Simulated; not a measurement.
## RbCl: B_T against temperature, fitted and tested on a withheld row

The database entry behind the starting cell differs from later determinations by our own check (about 0.5 % short), so it need not match the best structure at ambient conditions.

System: RbCl, 1 Rb and 1 Cl in the cell, space group Fm-3m. Cell as run: a = 4.659, b = 4.659, c = 4.659 Å, angles 60.0, 60.0, 60.0°, 2 atoms. From the study “RbCl (Fm-3m): thermal expansion from first principles”.

Method: DFT PBE+D3(BJ), scalar-relativistic, plane waves, PAW. Settings shared by all rows: cutoff 487.2 eV, 8×8×8 k-mesh, fixed occupations, menu sort level, 4×4×4 q-mesh. The program's warnings: thermal expansion settings.

Quasi-harmonic; a, b, c are the run's own cell vectors.

Results; the value marked ? is withheld:

```
temperature (K)  B_T (GPa)
              0      15.86
             25      15.83
             50      15.69
             75      15.47
            100      15.23
            125      14.99
            150      14.73
            175      14.48
            200      14.22
            225      13.95
            250      13.68
            275      13.41
         298.15      13.16
            300      13.14
            325      12.86
            350      12.57
            375      12.28
            400          ?
            425      11.68
            450      11.38
            475      11.06
            500      10.74
```

In doubt: the dispersion correction can have small steps in the geometry for these elements, which bears on fits and elastic values.

Q: Fit the rows given and predict the B_T at temperature = 400 K.

**Law.** Once most modes are excited, both the growth of the volume and the vibrations' own part of the curvature go almost in proportion to T, so B_T is close to a straight line. Only rows from 300 K up are used. In symbols, B_T = c0 + c1 τ, τ = T/100 K, with B_T in GPa.

**Fit.** Least squares on 8 rows: the means are 4 for τ and 11.9638 for the value; the sums about the means are Sxx = 3.75 and Sxy = -4.495. So c1 = Sxy/Sxx = -1.1987 and c0 = 11.9638 − c1 × 4 = 16.7584.

```
temperature (K)     τ  computed     fit  computed − fit
            300     3     13.14  13.162          -0.022
            325  3.25     12.86  12.863          -0.003
            350   3.5     12.57  12.563           0.007
            375  3.75     12.28  12.263           0.017
            425  4.25     11.68  11.664           0.016
            450   4.5     11.38  11.364           0.016
            475  4.75     11.06  11.065          -0.005
            500     5     10.74  10.765          -0.025
```

The modulus falls by 1.2 GPa for each 100 K, 9.1 % of its value at 300 K.

**Prediction.** At temperature = 400 K, τ = 4, so the law predicts 11.964 GPa. The computed value is 11.99 GPa, 0.026 above the prediction (0.2 % of it). The row lies between fitted rows, so this is an interpolation. The miss is 1.7 times the rms residual of the fit, 0.016.

The run (DFPT phonons and thermal expansion, PBE+D3(BJ), RbCl, 2 atoms, k-mesh 8×8×8, cutoff 487.2 eV, q-mesh 4×4×4) took 22 min on 4 threads of Intel Xeon at 2.70GHz, shared host.

[Logs are printed without paths, hosts, clocks, repeated set-up lines and the standing remarks that a program may print on its own settings, such as how far it seeks lower states.]

[Hosts, paths, dates, database ids (printed as entryN), source tags and the programs' standing remarks are cut or masked in the printed files.]

[A step with changed settings may run another functional than the one named; its input shows which.]

[Pressures of single members of a volume series are the stress at the run's cutoff; with an incomplete basis they can lie off −dE/dV of the same runs, and they are not shown converged.]
